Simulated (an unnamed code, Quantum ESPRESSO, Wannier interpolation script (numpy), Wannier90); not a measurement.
**FeNi3: cost and accuracy of the Hall conductivities**

Cheaper and tighter settings are run for FeNi3. Which results move, and what do they cost?

Program: the unnamed code. Level of theory: PBE, plane waves, spinors with spin–orbit coupling; Wannier interpolation. Results are calculated unless marked as measured.

This is a report of a sequence of runs, with most program output left out.

### 1. The structure

The structure is cubic, space group Pm-3m (No. 221). Conventional cell: a = 3.545 Å, b = 3.545 Å, c = 3.545 Å, α = 90.00°, β = 90.00°, γ = 90.00°. Fe has 12 Ni at 2.51 Å nearest. Nearest to Ni lie 4 Fe at 2.51 Å and 8 Ni at 2.51 Å. Farther neighbours are not listed.

The cell is taken from the Crystallography Open Database. 

### 2. The state with spin–orbit coupling, the unnamed code

Without spin–orbit coupling the anomalous Hall conductivity of a collinear magnet vanishes, so the run uses two-component states. It also sets the energy scale for the windows of the Wannier step. With the coupling on, the direction of the moments lowers the symmetry and decides which components may be finite. A path through the zone is solved too, as a test for the model.

Starting order: parallel moments, majority spin along (0.00, 0.00, 1.00).

Contents of input.yaml:

```yaml
crystal:
  lattice:
    - [3.545, 0.0, 0.0]
    - [0.0, 3.545, 0.0]
    - [0.0, 0.0, 3.545]
  atoms:
    - { symbol: Fe, position: [0.0, 0.0, 0.0], spin: 2.8, spin_axis: [0.0, 0.0, 1.0] }
    - { symbol: Ni, position: [0.0, 0.5, 0.5], spin: 0.8, spin_axis: [0.0, 0.0, 1.0] }
    - { symbol: Ni, position: [0.5, 0.0, 0.5], spin: 0.8, spin_axis: [0.0, 0.0, 1.0] }
    - { symbol: Ni, position: [0.5, 0.5, 0.0], spin: 0.8, spin_axis: [0.0, 0.0, 1.0] }
kpoints:
  mp_grid: { grid: [5, 5, 5] }
  band_path:
    path:
      - [0.0, 0.0, 0.0]
      - [0.0, 0.5, 0.0]
      - [0.5, 0.5, 0.0]
      - [0.0, 0.0, 0.0]
      - [0.5, 0.5, 0.5]
      - [0.0, 0.5, 0.0]
    npoints: 15
scf:
  occupations: { method: fermi_dirac, width: 0.05 }
  n_extra_bands: 36
  max_iter: 120
  lower_state_search: "off"
hamiltonian:
  xc: pbe
  pseudopotentials: { kind: nc_fr }
magnetization:
  noncollinear: true
  spin_orbit: true
basis:
  ecutwfc: 930.0
output:
  write_bands: true
  eigenvalues: true
checkpoint:
  write: ck
```

Command:

```sh
> dft run input.yaml --threads 4 --pin off --max-ram 16384MiB --backend cpu --events-out ev --progress --plain --runs-dir out
```

It took 75 s on 4 threads of Arm Neoverse V1, shared host; peak memory 1.6 GiB; 5 min of CPU time.

This step gave:

- Fermi energy: 18.62 eV
- magnetization: 4.861 μB

The run ends ferromagnetic, in the typed pattern.

The cutoff lies under the one recommended for these potentials, to save time; total energies need not be converged at it.

### 3. Overlaps and projections

Hall sums need up to millions of k-points, far too many to solve directly. Wannier functions carry the Hamiltonian from a coarse mesh to any point. States in the frozen window are kept exactly on the mesh, and the wide outer window gives the s and p orbitals states to project on.

Trial orbitals: Fe 4s, Fe 4p, Fe 3d, Ni 4s, Ni 4p and Ni 3d (72 spinor functions). The windows are counted from the Fermi energy of the run before: outer to 48.0 eV above it, frozen to 2.0 eV.

input.yaml, the sections that differ from step 2:

```yaml
kpoints:
  mp_grid: { grid: [5, 5, 5] }
checkpoint:
  read: ck
  post_process_only: true
output:
  wannier:
    kmesh: [3, 3, 3]
    projections:
      - { species: Fe, l: s, shell: 4 }
      - { species: Fe, l: p, shell: 4 }
      - { species: Fe, l: d, shell: 3 }
      - { species: Ni, l: s, shell: 4 }
      - { species: Ni, l: p, shell: 4 }
      - { species: Ni, l: d, shell: 3 }
    seedname: w
    disentanglement:
      window: [9.29, 66.62]
      frozen_window: [9.29, 20.62]
      conv_tol: 1.0e-07
      mix: 0.5
    minimise: true
    stability_check: false
    conv_tol: 1.0e-05
    max_iter: 1500
    write_tb: true
    ahc: { kmesh: [15, 15, 15], sigma_tolerance_s_per_cm: 50.0 }
# crystal, scf, hamiltonian, magnetization, basis: as in step 2
```

Elapsed: 3.4 min, on 4 threads; peak memory 1.2 GiB; 13 min of CPU time.

This step gave:

```
gauge-invariant spread      : 36.50 Å²
total spread                : 46.34 Å²
line searches of the spread : 796
subspace iterations         : 64
```

The run warns that some states missed the solver's threshold; the test on the path below shows whether that reached the model.

### 4. Sums over the zone

Now the model is summed over the zone. Several meshes show the convergence; the finer ones use the symmetry of the state to skip equivalent points.

A script picks the subspace from the projections, lowers the spread by a short descent, and takes spin and orbital operators from the orthonormalised projections. Pairs of states closer than 0.02 eV are damped in the spin and orbital sums (the key broadening serves the optics alone). Meshes are rounded to multiples of the Wannier mesh, and the results are averaged over the point group, which imposes its zeros and equalities. The tops of the windows are set anew from the energies on the Wannier mesh. Vectors are given as (σ_yz, σ_zx, σ_xy). The axis is that of the majority spin, which the programs print as a positive magnetization (up less down electrons); the magnetic moment of electrons points against their spin, so papers that count along it give the other sign.

Contents of berry.in:

```
seed = w
model = projections
fermi_energy = 18.62202
temperature = 300
threads = 4
electrons = 38
moments = 0.000 -0.000 2.835  -0.000 0.000 0.683  0.000 -0.000 0.683  -0.000 0.000 0.683
meshes = 18 18 18  39 39 39  60 60 60
reduce_mesh = true
outer_window = 9.29 66.42
frozen_window = 9.29 20.62
subspace_iterations = 15
spread_steps = 150
start = atomic
broadening = 0.1
plane = -0.5 -0.5 -0.0  1 0 0  0 1 0
plane_points = 61
node_window = 0.2
node_mesh = 10
tight_binding_limit = true
bands_file = bands.tsv
path = 0 0 0  0 0.5 0  0.5 0.5 0  0 0 0  0.5 0.5 0.5  0 0.5 0
check_window = 1.5
```

Command:

```sh
> python berry.py berry.in
```

Run time: 3.9 min. Hardware: 4 threads; peak memory 0.76 GiB.

The model follows the run's bands within 1.5 eV of the Fermi energy to 33 meV r.m.s. and 348 meV at worst, inside the 50 and 400 meV that were set as limits.

On the meshes from coarse to fine the Hall conductivity along the spin axis at 300 K reads -249, -96 and -35 S/cm. The last step changes it by about 175 %, so the sum is not converged.

On the meshes from coarse to fine the spin Hall component z:xy at 300 K reads 208, 215 and 212 (hbar/e) S/cm. The last step changes it by about 1 %, so at the Fermi energy the sum has settled for this model.

T = 300 K, mesh [60, 60, 60]. Table of anomalous Hall conductivity, xy by shift of the Fermi energy, zero at the neutral filling:

| shift of the Fermi energy (eV) | anomalous Hall conductivity, xy (S/cm) |
| --- | --- |
| -1.50 | -1030 |
| -1.40 | -1044 |
| -1.30 | 516 |
| -1.20 | -278 |
| -1.10 | -1263 |
| -1.00 | -3110 |
| -0.90 | -1818 |
| -0.80 | -607 |
| -0.65 | -480 |
| -0.55 | -722 |
| -0.45 | -336 |
| -0.35 | 99.7 |
| -0.25 | -35.3 |
| -0.15 | -226 |
| -0.05 | -94.8 |
| 0.00 | -34.7 |
| 0.05 | -99.3 |
| 0.15 | -136 |
| 0.25 | -247 |
| 0.35 | -397 |
| 0.45 | -554 |
| 0.55 | 358 |
| 0.65 | 1794 |
| 0.80 | -240 |
| 0.90 | -478 |
| 1.00 | -168 |
| 1.10 | 966 |
| 1.20 | 10104 |
| 1.30 | 2216 |
| 1.40 | 3649 |
| 1.50 | 274 |

T = 300 K, mesh [60, 60, 60]. Table of spin Hall conductivity, z:xy by shift of the Fermi energy, zero at the neutral filling:

shift of the Fermi energy (eV), spin Hall conductivity, z:xy ((hbar/e) S/cm) and a bar from the least value:
```
    -1.50       -587 
    -1.40       -460 ##
    -1.35       -226 #####
    -1.25        373 #############
    -1.20        461 ###############
    -1.10       1072 #######################
    -1.00       1569 ##############################
    -0.95       1452 ############################
    -0.85        803 ###################
    -0.75        567 ################
    -0.70        511 ###############
    -0.60        211 ###########
    -0.55        139 ##########
    -0.45        158 ##########
    -0.35        176 ###########
    -0.30        175 ###########
    -0.20        158 ##########
    -0.10        149 ##########
    -0.05        165 ##########
     0.00        212 ###########
     0.05        255 ############
     0.10        260 ############
     0.20        141 ##########
     0.30        -84 #######
     0.35       -134 ######
     0.45         15 ########
     0.55         19 ########
     0.60        -84 #######
     0.70        169 ###########
     0.75        224 ###########
     0.85         88 #########
     0.95        120 ##########
     1.00         99 ##########
     1.10        132 ##########
     1.20        169 ###########
     1.25        175 ###########
     1.35        103 ##########
     1.40         97 ##########
     1.50         95 #########
```

### 5. The state with spin–orbit coupling, the unnamed code

The chain is run anew with the cutoff, the self-consistent mesh, the Wannier mesh and the top of the frozen window raised together, so their effects aren't told apart.

Starting order: parallel moments, majority spin along (0.00, 0.00, 1.00).

input.yaml, the sections that differ from step 3:

```yaml
kpoints:
  mp_grid: { grid: [6, 6, 6] }
  band_path:
    path:
      - [0.0, 0.0, 0.0]
      - [0.0, 0.5, 0.0]
      - [0.5, 0.5, 0.0]
      - [0.0, 0.0, 0.0]
      - [0.5, 0.5, 0.5]
      - [0.0, 0.5, 0.0]
    npoints: 15
basis:
  ecutwfc: 1070.0
output:
  write_bands: true
  eigenvalues: true
checkpoint:
  write: ck
# crystal, scf, hamiltonian, magnetization: as in step 3
```

Command:

```sh
> dft run input.yaml --threads 4 --pin off --max-ram 16384MiB --backend cpu --events-out ev --progress --plain --runs-dir out
```

Run time: 2.2 min. Hardware: 4 threads; peak memory 1.8 GiB.

This step gave:

```
Fermi energy  : 18.60 eV
magnetization : 4.935 μB
```

The run ends ferromagnetic, in the typed pattern.

Against the run before, the free energy moves by -898 meV an atom.

### 6. Wannier functions

The Wannier step is made anew for this run.

Trial orbitals: Fe 4s, Fe 4p, Fe 3d, Ni 4s, Ni 4p and Ni 3d (72 spinor functions). The windows are counted from the Fermi energy of the run before: outer to 48.0 eV above it, frozen to 3.0 eV.

input.yaml, the sections that differ from step 5:

```yaml
kpoints:
  mp_grid: { grid: [6, 6, 6] }
checkpoint:
  read: ck
  post_process_only: true
output:
  wannier:
    kmesh: [4, 4, 4]
    projections:
      - { species: Fe, l: s, shell: 4 }
      - { species: Fe, l: p, shell: 4 }
      - { species: Fe, l: d, shell: 3 }
      - { species: Ni, l: s, shell: 4 }
      - { species: Ni, l: p, shell: 4 }
      - { species: Ni, l: d, shell: 3 }
    seedname: w
    disentanglement:
      window: [9.29, 66.6]
      frozen_window: [9.29, 21.6]
      conv_tol: 1.0e-07
      mix: 1.0
    minimise: true
    stability_check: false
    conv_tol: 1.0e-05
    max_iter: 1500
    write_tb: true
    ahc: { kmesh: [12, 12, 12], sigma_tolerance_s_per_cm: 25.0 }
# crystal, scf, hamiltonian, magnetization, basis: as in step 5
```

The job ended after 10 min (4 threads; peak memory 2.7 GiB; 41 min of CPU time).

Read from the output:

```
gauge-invariant spread      : 38.74 Å²
total spread                : 63.05 Å²
line searches of the spread : 23
subspace iterations         : 46
```

The run warns that some states missed the solver's threshold; the test on the path below shows whether that reached the model.

### 7. Interpolation on dense meshes

The script again builds its own model from the overlaps and sums it.

Contents of berry.in:

```
seed = w
model = projections
fermi_energy = 18.60223
temperature = 300
threads = 4
electrons = 38
moments = 0.000 0.000 2.839  0.000 0.000 0.706  -0.000 0.000 0.706  0.000 -0.000 0.706
meshes = 20 20 20  40 40 40  60 60 60
reduce_mesh = true
outer_window = 9.29 66.21
frozen_window = 9.29 21.60
subspace_iterations = 15
spread_steps = 150
start = atomic
broadening = 0.1
plane = -0.5 -0.5 -0.0  1 0 0  0 1 0
plane_points = 61
node_window = 0.2
node_mesh = 10
tight_binding_limit = true
bands_file = bands.tsv
path = 0 0 0  0 0.5 0  0.5 0.5 0  0 0 0  0.5 0.5 0.5  0 0.5 0
check_window = 1.5
```

Command:

```sh
> python berry.py berry.in
```

The job ended after 4.4 min (4 threads; peak memory 0.95 GiB; 13 min of CPU time).

The model follows the run's bands within 1.5 eV of the Fermi energy to 6.3 meV r.m.s. and 50 meV at worst, inside the 50 and 400 meV that were set as limits.

On the meshes from coarse to fine the Hall conductivity along the spin axis at 300 K reads -205, -166 and -113 S/cm. The last step changes it by about 48 %, so the sum is not converged.

On the meshes from coarse to fine the spin Hall component z:xy at 300 K reads 222, 241 and 231 (hbar/e) S/cm. The last step changes it by about 5 %.

### 8. The state with spin–orbit coupling, the unnamed code

Starting order: parallel moments, majority spin along (0.00, 0.00, 1.00).

input.yaml, the sections that differ from step 6:

```yaml
kpoints:
  mp_grid: { grid: [8, 8, 8] }
  band_path:
    path:
      - [0.0, 0.0, 0.0]
      - [0.0, 0.5, 0.0]
      - [0.5, 0.5, 0.0]
      - [0.0, 0.0, 0.0]
      - [0.5, 0.5, 0.5]
      - [0.0, 0.5, 0.0]
    npoints: 15
basis:
  ecutwfc: 1330.0
output:
  write_bands: true
  eigenvalues: true
checkpoint:
  write: ck
# crystal, scf, hamiltonian, magnetization: as in step 6
```

Command:

```sh
> dft run input.yaml --threads 4 --pin off --max-ram 16384MiB --backend cpu --events-out ev --progress --plain --runs-dir out
```

Wall time 4.6 min (4 threads); peak memory 2.8 GiB; 18 min of CPU time.

Numbers from this step:

| Item | Value |
| --- | --- |
| Fermi energy | 18.60 eV |
| magnetization | 4.970 μB |

The run ends ferromagnetic, in the typed pattern.

Against the run before, the free energy moves by -101 meV an atom.

### 9. Wannier functions

Trial orbitals: Fe 4s, Fe 4p, Fe 3d, Ni 4s, Ni 4p and Ni 3d (72 spinor functions). The windows are counted from the Fermi energy of the run before: outer to 48.0 eV above it, frozen to 4.0 eV.

input.yaml, the sections that differ from step 8:

```yaml
kpoints:
  mp_grid: { grid: [8, 8, 8] }
checkpoint:
  read: ck
  post_process_only: true
output:
  wannier:
    kmesh: [5, 5, 5]
    projections:
      - { species: Fe, l: s, shell: 4 }
      - { species: Fe, l: p, shell: 4 }
      - { species: Fe, l: d, shell: 3 }
      - { species: Ni, l: s, shell: 4 }
      - { species: Ni, l: p, shell: 4 }
      - { species: Ni, l: d, shell: 3 }
    seedname: w
    disentanglement:
      window: [9.29, 66.6]
      frozen_window: [9.29, 22.6]
      conv_tol: 1.0e-07
      mix: 1.0
    minimise: true
    stability_check: false
    conv_tol: 1.0e-05
    max_iter: 1500
    write_tb: true
    ahc: { kmesh: [15, 15, 15], sigma_tolerance_s_per_cm: 25.0 }
# crystal, scf, hamiltonian, magnetization, basis: as in step 8
```

The job ended after 10 min (4 threads; peak memory 4 GiB).

This step gave:

* gauge-invariant spread: 40.07 Å²
* total spread: 65.24 Å²
* line searches of the spread: 21
* subspace iterations: 65

### 10. Interpolation on dense meshes

Contents of berry.in:

```
seed = w
model = projections
fermi_energy = 18.60377
temperature = 300
threads = 4
electrons = 38
moments = 0.000 0.000 2.851  0.000 -0.000 0.713  0.000 -0.000 0.713  0.000 0.000 0.713
meshes = 20 20 20  45 45 45  70 70 70
reduce_mesh = true
outer_window = 9.29 66.58
frozen_window = 9.29 22.60
subspace_iterations = 15
spread_steps = 150
start = atomic
l_leaves_out = 2 7 8 9  # p shells of the metals
broadening = 0.1
plane = -0.0 -0.5 -0.5  0 1 0  0 0 1
plane_points = 61
node_window = 0.2
node_mesh = 10
tight_binding_limit = true
bands_file = bands.tsv
path = 0 0 0  0 0.5 0  0.5 0.5 0  0 0 0  0.5 0.5 0.5  0 0.5 0
check_window = 1.5
```

Command:

```sh
> python berry.py berry.in
```

Elapsed: 6.9 min, on 4 threads; peak memory 2 GiB.

The model follows the run's bands within 1.5 eV of the Fermi energy to 6.1 meV r.m.s. and 48 meV at worst, inside the 50 and 400 meV that were set as limits.

On the meshes from coarse to fine the Hall conductivity along the spin axis at 300 K reads -198, 127 and -55 S/cm. The last step changes it by about 330 %, so the sum is not converged.

On the meshes from coarse to fine the spin Hall component z:xy at 300 K reads 238, 234 and 238 (hbar/e) S/cm. The last step changes it by about 2 %, so at the Fermi energy the sum has settled for this model.

### 11. The runs together

| run | Hall conductivity along the spin axis (S/cm) | spin Hall conductivity ((hbar/e) S/cm) | miss along the path near the Fermi energy, r.m.s. (eV) | core-minutes |
| --- | --- | --- | --- | --- |
| 930 eV, SCF 5×5×5, Wannier 3×3×3 | -35 | 212 | 0.0334 | 34 |
| 1070 eV, SCF 6×6×6, Wannier 4×4×4 | -113 | 231 | 0.00626 | 68 |
| 1330 eV, SCF 8×8×8, Wannier 5×5×5 | -55 | 238 | 0.00607 | 88 |

The runs together. Anomalous Hall conductivity against shift of the Fermi energy, zero at the neutral filling:

| shift of the Fermi energy (eV) | 930 eV, SCF 5×5×5, Wannier 3×3×3 (S/cm) | 1070 eV, SCF 6×6×6, Wannier 4×4×4 (S/cm) | 1330 eV, SCF 8×8×8, Wannier 5×5×5 (S/cm) |
| --- | --- | --- | --- |
| -1.50 | -1030 | -1344 | -1372 |
| -1.40 | -1044 | -935 | -930 |
| -1.35 | -210 | -38.5 | 18.8 |
| -1.25 | 348 | -44.1 | -197 |
| -1.20 | -278 | -502 | -694 |
| -1.10 | -1263 | -1766 | -1787 |
| -1.00 | -3110 | -2927 | -2605 |
| -0.95 | -2620 | -2344 | -2157 |
| -0.85 | -1113 | -986 | -1129 |
| -0.75 | -369 | -245 | -475 |
| -0.70 | -227 | -308 | -542 |
| -0.60 | -706 | -870 | -878 |
| -0.55 | -722 | -856 | -799 |
| -0.45 | -336 | -1027 | -401 |
| -0.35 | 99.7 | -510 | -582 |
| -0.30 | -3.3 | -356 | -482 |
| -0.20 | -169 | -454 | -368 |
| -0.10 | -195 | -401 | -570 |
| -0.05 | -94.8 | -282 | -317 |
| 0.00 | -34.7 | -113 | -55.2 |
| 0.05 | -99.3 | -110 | -60.7 |
| 0.10 | -325 | -92.3 | -76.3 |
| 0.20 | -44.2 | 449 | -108 |
| 0.30 | -319 | -599 | -532 |
| 0.35 | -397 | -717 | -811 |
| 0.45 | -554 | -388 | -534 |
| 0.55 | 358 | 184 | 183 |
| 0.60 | 514 | -1017 | -806 |
| 0.70 | 2433 | -196 | 1282 |
| 0.75 | 510 | 19.1 | 1517 |
| 0.85 | -558 | -246 | -461 |
| 0.95 | -278 | -139 | -841 |
| 1.00 | -168 | -130 | -260 |
| 1.10 | 966 | -126 | 81.8 |
| 1.20 | 10104 | 345 | 321 |
| 1.25 | 4493 | 382 | 376 |
| 1.35 | 5774 | 212 | 223 |
| 1.40 | 3649 | 123 | 148 |
| 1.50 | 274 | 89.2 | 942 |

### 12. What came out

| Property | Result |
| --- | --- |
| Hall conductivity along the spin axis, 930 eV, SCF 5×5×5, Wannier 3×3×3 | -35 S/cm, in doubt |
| Hall conductivity along the spin axis, 1070 eV, SCF 6×6×6, Wannier 4×4×4 | -113 S/cm, in doubt |
| Hall conductivity along the spin axis, 1330 eV, SCF 8×8×8, Wannier 5×5×5 | -55 S/cm, in doubt |

**Reading.** From the first to the last of the runs compared the Hall conductivity along the spin axis goes from -35 to -55 S/cm, at 2.6 times the cost; the last two runs differ by about 58, less than the last mesh step of their own sums (182), so at the Fermi energy no effect of these settings is shown. In doubt for 930 eV, SCF 5×5×5, Wannier 3×3×3: the Hall value (not converged in the mesh; on the coarsest mesh the averaging over the point group removed a part that isn't small against it) and the spin Hall value (on the coarsest mesh the averaging over the point group removed a part that isn't small against it). In doubt for 1070 eV, SCF 6×6×6, Wannier 4×4×4: the Hall value (not converged in the mesh). In doubt for 1330 eV, SCF 8×8×8, Wannier 5×5×5: the Hall value (not converged in the mesh). The key l_leaves_out is set in some of the runs alone, so the orbital Hall values in their logs rest on different operators. The spin Hall value goes 212? → 231 → 238 (? marks a value in doubt). Even the last cutoff lies under the one recommended for the potentials. The net moment goes 4.86 → 4.94 → 4.97 μB, and the miss along the path 33 → 6.3 → 6.1 meV. Only the intrinsic part is computed; wherever there are carriers, scattering adds side-jump and skew parts of either sign. The typed magnetic state was kept; it was not shown to be the lowest, and a real sample may order otherwise.

[Logs and program files are shortened in this print: banners, set-up blocks, solver, clock and traceback lines can be left out without a mark of their own.]

[Logs are printed without paths, hosts, clocks, repeated set-up lines and the standing remarks that a program may print on its own settings, such as how far it seeks lower states.]

[Hosts, paths, dates, database ids (printed as entryN), source tags and the programs' standing remarks are cut or masked in the printed files.]

[Where a cell is said to come from a database of computed structures, the database is the Materials Project.]

[Lattice constants of own cells that a recipe calls measured were typed without a cited source.]

[This study's Quantum ESPRESSO runs used version 7.5.]
